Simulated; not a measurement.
# CsBr (Pm-3m): Mg_Cs, q = 0, part 3 of 3

Aim: the structure, spin and electronic states of Mg_Cs in CsBr (Pm-3m) with charge 0. The model is a cell of 64 host atoms with 1 Cs taken out and 1 Mg put in.

Plane-wave PAW DFT, PBE; relaxation and single points of a defect supercell.

So far. Step 2 (The atoms on their starting sites, PBE): The largest moments in the atoms' spheres: Mg57 0.59, Br62 0.02, Br61 0.02, Br53 0.02, Br31 0.02, Br46 0.02 μB.

### Step 4. Single point on the relaxed structure

Level of this step: plane-wave PAW DFT, PBE; single point of a supercell.

The energy is taken again at one point at (¼, ¼, ¼), on the same structure. This run also reports how far each state near the gap is spread, and the spin density at the nuclei.

The sampling is now one point at (¼, ¼, ¼).

Contents of q0_M1.quarter/input.yaml:

```yaml
crystal:
  checkpoint: "../q0_M1.relax.run"
  host: checkpoint
basis:
  ecutwfc: 420
  xc_grid: 2
hamiltonian:
  xc: pbe
kpoints:
  mp_grid: { grid: [1, 1, 1], shift: [0.25, 0.25, 0.25] }
magnetization:
  spin_polarized: true
  initial_magnetization: 1
  spin_locking: { lock_magnetization: hard }
scf:
  occupations: { method: fixed }
  max_iter: 100
output:
  forces: true
  charged_corrections:
    epsilon: 2.98
    static_epsilon: 12.14
    defect_position: [0.5, 0.5, 0.5]
  eigenvalues: true
  eigenstates: { localisation: true }
  populations: true
  efg: {}
  write_density: true
  write_potential: true
  volumetric_format: npy
checkpoint:
  read: "../q0_M1.relax.run"
  write: "../q0_M1.quarter.run"
  compress: false
  write_wavefunctions: false
  write_every: 100000
```

Command:

```bash
dft run input.yaml --threads 4 --pin off --max-ram 15073MiB --backend cpu --events-out ev --progress --plain --runs-dir out
```

Numbers of over 12 decimals in the logs are rounded to 6 here.

What it wrote:

```text
[...]
crystal.checkpoint: the structure is that of <dir>, a `relax` run, at its step 15: its result, under pbe at a charge of 0 e; 64 atoms read, 0 with a starting moment; crystal.structure_sha256 for this input is
Cs: output.efg is read without spin–orbit coupling, which moves field gradients at and beside such atoms by some per cent and up to a factor of two; PAW files take it under magnetization.noncollinear and magnetization.spin_orbit
[...]
Crystal: 64 atoms, lattice volume = 2700.815 Å³
Basis set: ecut = 420 eV, 52925 PW (Γ), exchange–correlation on 216×216×216 points (8 copies of the dense FFT grid, shifted against one another)
Bands: 321, of which v1, the nominal top of the filled ones, is band 257 counted from 1 (256 counted from 0)
Symmetry: 1 space group operations
[...]
k-points: 1
[...]
atom  62  Br V_zz =    -1.571383   η = 0.6691   by run symmetry: allowed
[...]
atom  63  Br V_zz =    -1.738471   η = 0.3404   by run symmetry: allowed
[...]
atom  64  Br V_zz =    -1.665759   η = 0.3210   by run symmetry: allowed
[...]
--- Band table (eV) ---
[...]
--- Löwdin populations: 64 sites ---
  site symbol       q [e]    m [muB]
     0     Cs      8.2513     0.0027
     1     Cs      8.2537     0.0010
  [... 5 atoms left out ...]
     7     Br      7.6546     0.0526
  [... 22 atoms left out ...]
    30     Br      7.6625     0.0432
  [... 14 atoms left out ...]
    45     Br      7.6825     0.0057
  [... 6 atoms left out ...]
    52     Br      7.6778     0.0050
  [... 3 atoms left out ...]
    56     Mg      9.0093     0.5707
  [... 2 atoms left out ...]
    59     Cs      8.2814     0.0443
    60     Br      7.6545     0.0526
    61     Br      7.6775     0.0095
    62     Br      7.6771     0.0040
    63     Br      7.6779     0.0050
  spilling = 0.004885 (of n_electrons = 513.000000)
[key lines of the parts left out:]
SCF converged after 6 iterations
Magnetization: 1.0000 μB (257.0000 up, 256.0000 down)
Free energy (F): -266889.702319 eV
Fermi energy:    5.176422 (↑ 5.176422, ↓ 2.394726) eV
```

It took 3.3 min on 4 threads of Arm Neoverse V1, shared host; peak memory 7.9 GiB; 13 min of CPU time.

Under PBE at one point at (¼, ¼, ¼) the largest force component on this structure is 0.03 eV/Å.

From eigenstates.tsv, first k-point; energies on the run's zero. The participation number counts the atoms that a state is spread over, of 64; bands count from 0.

```
spin  band  energy (eV)  occupation  participation  largest share on  share
down   250        2.354        1.00           17.9              Br40   0.12
down   251        2.360        1.00           15.6              Br30   0.15
down   252        2.363        1.00           11.6              Br29   0.18
down   253        2.373        1.00           11.4              Br38   0.21
down   254        2.375        1.00            9.4              Br22   0.20
down   255        2.395        1.00            5.1              Br46   0.41
down   256        6.201        0.00            3.3              Mg57   0.53
down   257        7.499        0.00           37.0              Mg57   0.07
down   258        7.521        0.00           47.2              Cs49   0.04
down   259        7.582        0.00           51.4              Cs25   0.03
down   260        7.731        0.00           37.9              Mg57   0.08
  up   251        2.358        1.00           16.7              Br30   0.14
  up   252        2.363        1.00           11.8              Br29   0.17
  up   253        2.372        1.00            9.1              Br38   0.25
  up   254        2.373        1.00            8.5              Br22   0.26
  up   255        2.387        1.00            6.4              Br46   0.36
  up   256        5.176        1.00            2.6              Mg57   0.61
  up   257        7.377        0.00           15.9              Mg57   0.20
  up   258        7.489        0.00           44.5              Mg57   0.04
  up   259        7.513        0.00           34.7              Mg57   0.10
  up   260        7.668        0.00           47.9              Mg57   0.05
  up   261        7.772        0.00           30.4              Mg57   0.12
```

Under PBE at one point at (¼, ¼, ¼), the highest filled state is spin up, spread over 3 of 64 atoms, and the lowest empty one, 1.02 eV above it, is spin down, spread over 3 of 64 atoms.

Valence electrons by atom (Löwdin), nearest atoms first, with the excess over far atoms of the same element, which can also hold differences between inequivalent host sites (the log counts sites from 0):

```
atom  distance from the centre (Å)  electrons  excess
Mg57                          1.17      9.009       -
Br61                          3.25      7.655  -0.021
 Br8                          3.25      7.655  -0.020
Cs60                          3.67      8.281   0.029
Br31                          3.71      7.663  -0.013
Br62                          3.95      7.677   0.002
Br46                          3.99      7.682   0.007
Br64                          4.01      7.678   0.003
```

The largest moments in the atoms' spheres: Mg57 0.21, Br8 0.04, Br61 0.04, Br31 0.02, Br62 0.01, Br64 0.01 μB.

Isotropic hyperfine couplings from the contact spin densities (Fermi contact term with core polarisation, no dipolar part), the largest:

```
atom  isotope  distance from the centre (Å)  contact spin density (e/Å³)  A (MHz)
Mg57     25Mg                          1.17                         7.11   -288.7
 Br8     79Br                          3.25                         1.50    250.0
Br61     79Br                          3.25                         1.49    248.5
Br31     79Br                          3.71                        0.889    148.1
Br62     79Br                          3.95                        0.356     59.3
Br46     79Br                          3.99                        0.151     25.2
Cs60    133Cs                          3.67                        0.273     23.9
Br64     79Br                          4.01                        0.137     22.8
Br53     79Br                          4.02                        0.136     22.6
Br63     79Br                          4.01                       0.0871     14.5
```

Spin density in the ac plane at fractional y = 0.500, through the centre, with atoms of Cs and Br and Mg within 0.45 Å of it.

Ten even steps from '0' (0.000 e/Å³) to '9' (0.077 e/Å³), each cell a mean:
```
0000000000000000000000000000000000000000000
0000000000000000000000000000000000000000000
0000000000000000000000000000000000000000000
0000000000000000000000000000000000000000000
0000000000000000000000000000000000000000000
0000000000000000000011000000000000000000000
0000000000000000000000000000000000000000000
0000000000000000000122100000000000000000000
0000000000000000000000000000000000000000000
0000000000000000000012221100000000000000000
0000000000000000011236653100000000000000000
0000000011001100112369853100000000000000000
0000000010001001245899632100000000000000000
0000000000000001346654210000000000000000000
0000000000000001122211000000000000000000000
0000000000000000000000000000000000000000000
0000000000000000000000000000000000000000000
0000000000000000000000000000000000000000000
0000000000000000000000000000000000000000000
0000000000000000000000000000000000000000000
0000000000000000000000000000000000000000000
0000000000000000000000000000000000000000000
0000000000000000000000000000000000000000000
0000000000000000000000000000000000000000000
```
Columns run along a (15.2 Å), rows up along c (15.2 Å). Atoms in or near the plane, at fractional coordinates: Cs at (0.00, 0.99), Cs at (0.26, 0.25), Br at (0.00, 0.25), Br at (0.25, 0.00), Cs at (0.00, 0.50), Cs at (0.25, 0.75), Br at (0.00, 0.75), Br at (0.26, 0.50), Cs at (0.50, 0.00), Cs at (0.75, 0.25), Br at (0.49, 0.23), Br at (0.74, 0.99), Mg at (0.42, 0.50), Cs at (0.74, 0.73) and more.

Valence density in the ac plane at fractional y = 0.500, through the centre, with atoms of Cs and Br and Mg within 0.45 Å of it. It is the smooth field of the valence electrons, not physical close to the nuclei.

Ten steps, logarithmic in the rise over the least value, from '0' (0.0 e/Å³) to '9' (4.8 e/Å³), each cell a mean:
```
5664112466566531135665665312456556642124665
5431012355654210024566542112356665310013566
2110001122221000001222100001123321100001222
3332100011233221000000000000001111100000012
6654210135666542000122221100013455431001245
5665311366546642112456653211256666642112566
6653212466566531135666664212466346641113566
5431002356654211246666653112466665310013455
2110000122211001134555421001234432110001222
3332100001223221122332110000011223332100012
6664210124566543225652110000013456654211246
4665311256656653369962110000135655664213565
5653112356666542245421100000246666653124665
5421001345554211111110000000134555321013456
2110000122221100000000000000012221100001122
2332100001223221000011221100001223321000012
6654210124566542101245554210024566653101245
5665311356656653113566665321246645653112566
6653112466556642135664665311356656642123566
5431001356654310134666542101245655310013455
2100000122221100012333211000112221000001222
2221000001222211000122332100001122211000012
6654210124566532101356665310123455532101245
5665211356656642124665566421246666653113566
```
Columns run along a (15.2 Å), rows up along c (15.2 Å). Atoms in or near the plane, at fractional coordinates: Cs at (0.00, 0.99), Cs at (0.26, 0.25), Br at (0.00, 0.25), Br at (0.25, 0.00), Cs at (0.00, 0.50), Cs at (0.25, 0.75), Br at (0.00, 0.75), Br at (0.26, 0.50), Cs at (0.50, 0.00), Cs at (0.75, 0.25), Br at (0.49, 0.23), Br at (0.74, 0.99), Mg at (0.42, 0.50), Cs at (0.74, 0.73) and more.

Electrostatic potential energy in the ac plane at fractional y = 0.500, through the centre, with atoms of Cs and Br and Mg within 0.45 Å of it. With pseudopotentials it is smooth inside the atoms' cores, unlike the true potential.

Ten even steps from '0' (-61 eV) to '9' (9 eV), each cell a mean:
```
6568999961004899997556567999971001799998656
6899999987789999998766789999986568999998766
9999999999999999999999999999999999999999999
9999999999998999999999999999999999999999999
6579999997666789999999999999998877899999998
0048999865665689999976689999976555689999850
0379999755665799998400169999866665689999730
8999999876678999997201589999865567899999987
9999999999999999999878999999988899999999999
9899999999999999999999999999999999999999999
6668999999766899987678999999999975589999986
6657999984000589862268999999998300059999756
6568999972003899876789999999997201489998656
7899999998789999999999999999999888999998776
9999999999999999999999999999999999999999999
9999999999999999999999999999999999999999999
6679999998766789999998889999998766678999998
0048999975666579999831038999986566568999850
0379999865665689998400048999875665689999720
8999999876677999999755799999987667899999987
9999999999999999999999999999999999999999999
9999999999999999999999999999999999999999999
6678999999766899999876667899999877899999987
6557999983000699998656656899995100599999756
```
Columns run along a (15.2 Å; values clipped at the 3rd and 97th percentile), rows up along c (15.2 Å). Atoms in or near the plane, at fractional coordinates: Cs at (0.00, 0.99), Cs at (0.26, 0.25), Br at (0.00, 0.25), Br at (0.25, 0.00), Cs at (0.00, 0.50), Cs at (0.25, 0.75), Br at (0.00, 0.75), Br at (0.26, 0.50), Cs at (0.50, 0.00), Cs at (0.75, 0.25), Br at (0.49, 0.23), Br at (0.74, 0.99), Mg at (0.42, 0.50), Cs at (0.74, 0.73) and more.

### Step 5. Single point

Defect states can disperse in a cell of this size, so the energy is taken again at a 2×2×2 shifted mesh, on the relaxed structure.

The sampling is now a 2×2×2 shifted mesh.

Contents of q0_M1.mesh/input.yaml:

```yaml
crystal:
  checkpoint: "../q0_M1.relax.run"
  host: checkpoint
basis:
  ecutwfc: 420
  xc_grid: 2
hamiltonian:
  xc: pbe
kpoints:
  mp_grid: { grid: [2, 2, 2], shift: [0.5, 0.5, 0.5] }
magnetization:
  spin_polarized: true
  initial_magnetization: 1
  spin_locking: { lock_magnetization: hard }
scf:
  occupations: { method: fixed }
  max_iter: 100
output:
  forces: true
  charged_corrections:
    epsilon: 2.98
    static_epsilon: 12.14
    defect_position: [0.5, 0.5, 0.5]
  eigenvalues: true
checkpoint:
  read: "../q0_M1.relax.run"
  write: "../q0_M1.mesh.run"
  compress: false
  write_wavefunctions: false
  write_every: 100000
```

What it wrote:

```text
[...]
Crystal: 64 atoms, lattice volume = 2700.815 Å³
Basis set: ecut = 420 eV, 52925 PW (Γ), exchange–correlation on 216×216×216 points (8 copies of the dense FFT grid, shifted against one another)
Bands: 321, of which v1, the nominal top of the filled ones, is band 257 counted from 1 (256 counted from 0)
Symmetry: 1 space group operations
[...]
k-points: 4 of 8 (time reversal used)
[...]
SCF iter   6: F=-266889.681451 eV  HF=-266889.681451 eV  |F-HF|=1.69e-9  |Δ(HF+E_count)|=   1.29e-7  Δρ=3.45e-7 (↑3.45e-7 ↓3.15e-7)  dr2=1.91e-8  dr2_m=8.07e-11  M=1.000 μB ∫|m|=1.032 μB  ethr=9.74e-12  ⟨swp⟩=25.1  Hψ=22176  notcnv=0
SCF 1 converged in 6 iterations: F = -266889.681451 eV  dr2 = 1.91e-8
[...]
SCF converged after 6 iterations
[...]
Magnetization: 1.0000 μB (257.0000 up, 256.0000 down)
Absolute magnetization: 1.0308 μB (∫|ρ↑−ρ↓|, with the PAW one-centre terms)
[...]
Per-site moments (μB) at R_I (Å): [(0.00133889, 1.492819), (0.000729997, 1.543819), (0.000483373, 1.528559), [... 61 left out ...]
Free energy (F): -266889.681451 eV
[...]
Internal energy: -266889.681451 eV  (E = F + TS)
E sigma→0 (E₀):  -266889.681451 eV
Fermi energy:    5.170645 (↑ 5.170645, ↓ 2.455890) eV
[...]
--- Forces (eV/Å), atoms counted from 1 ---
  atom   1  Cs    -0.00249474    -0.00166251    -0.00163301
  atom   2  Cs     0.00015155    -0.00135656    -0.00194911
  [... 5 atoms left out ...]
  atom   8  Br    -0.01391200    -0.01903829    -0.01630657
  [... 22 atoms left out ...]
  atom  31  Br    -0.00333095     0.00477900    -0.01709181
  [... 14 atoms left out ...]
  atom  46  Br     0.00142844    -0.00730147     0.00145578
  [... 6 atoms left out ...]
  atom  53  Br     0.00282400     0.00614114    -0.00217186
  [... 3 atoms left out ...]
  atom  57  Mg     0.00224593     0.00637477     0.02110581
  [... 2 atoms left out ...]
  atom  60  Cs     0.00027548     0.00276550     0.01098591
  atom  61  Br     0.01510969     0.00423339    -0.01462874
  atom  62  Br     0.00136882    -0.00213881     0.01260623
  atom  63  Br     0.00325942    -0.00802783    -0.00563357
  atom  64  Br    -0.00203121    -0.00239880     0.00365304
  max |Σ_I F_I| component: 3.31e-5 eV/Å
--- Band table (eV; the first three rows and the last of 8) ---
[...]
[... further k-points left out ...]
```

Wall time 10 min (4 threads); peak memory 10 GiB; 41 min of CPU time.

Under PBE at a 2×2×2 shifted mesh the largest force component on this structure is 0.02 eV/Å. Filled and empty levels lie 1.00 eV apart.

The largest moments in the atoms' spheres: Mg57 0.21, Br8 0.04, Br61 0.04, Br31 0.02, Br62 0.01, Br64 0.01 μB.

### Step 6. Outcome

```yaml
charge: 0
total_moment: 1.00 μB, locked in the input
energy_gained_in_the_first_finished_relaxation_of_this_state_as_set_up: 0.76 eV, from the randomly displaced start
largest_displacement_from_the_ideal_sites: 1.17 Å
neighbours_of_mg57: Br 2.70, Br 2.74, Br 2.74, Cs 3.91, Br 4.06, Cs 4.16, Cs 4.17, Br 4.19 Å
move_of_mg57_off_its_site: 1.17 Å
largest_moment_in_an_atom_s_sphere_pbe_zone_centre_alone_ideal_sites: 0.59 μB on Mg57, 0.0 Å from the centre
highest_filled_state_at_the_first_k_point: spin up, spread over 3 of 64 atoms
lowest_empty_state_at_the_first_k_point: 1.02 eV above it, spin down, spread over 3 of 64 atoms
largest_moment_in_an_atom_s_sphere: 0.21 μB on Mg57, 1.2 Å from the centre
largest_contact_hyperfine_coupling: -289 MHz (25Mg, Mg57)
largest_moment_in_an_atom_s_sphere: 0.21 μB on Mg57, 1.2 Å from the centre
```

In words: At charge 0 the cell relaxes by 0.76 eV from its start (a figure that depends in part on that start) in its first finished relaxation; after the last one (PBE) atoms stand up to 1.17 Å from the ideal sites; at the first k-point the highest filled state is spread over 3 of 64 atoms and the lowest empty one lies 1.02 eV above it. place-levels (PBE) holds charge 0 at 1 μB, and puts (+1/0) at 3.60 eV above the valence top, with a gap of 4.26 eV. Counted from the ideal sites, the relaxation gains 0.66 eV. Under PBE, the energy fell by 0.759 eV from the randomly displaced start; against the sites as typed, Mg57 ends farthest off, by 1.17 Å, once the mean shift is taken out. What this leaves open: PBE makes the gap too small and tends to spread out bound carriers; spin–orbit coupling, which can matter with heavy atoms, is left out.

[Logs are printed without paths, hosts, clocks, repeated set-up lines and the standing remarks that a program may print on its own settings, such as how far it seeks lower states.]

[Hosts, paths, dates, database ids (printed as entryN), source tags and the programs' standing remarks are cut or masked in the printed files.]

[A defect's name tells the site on which it was built; relaxed atoms can leave that site.]

[For some hosts the program warned that the k-mesh of the response run may be too coarse for force constants and the static dielectric constant; such warnings are not shown here.]
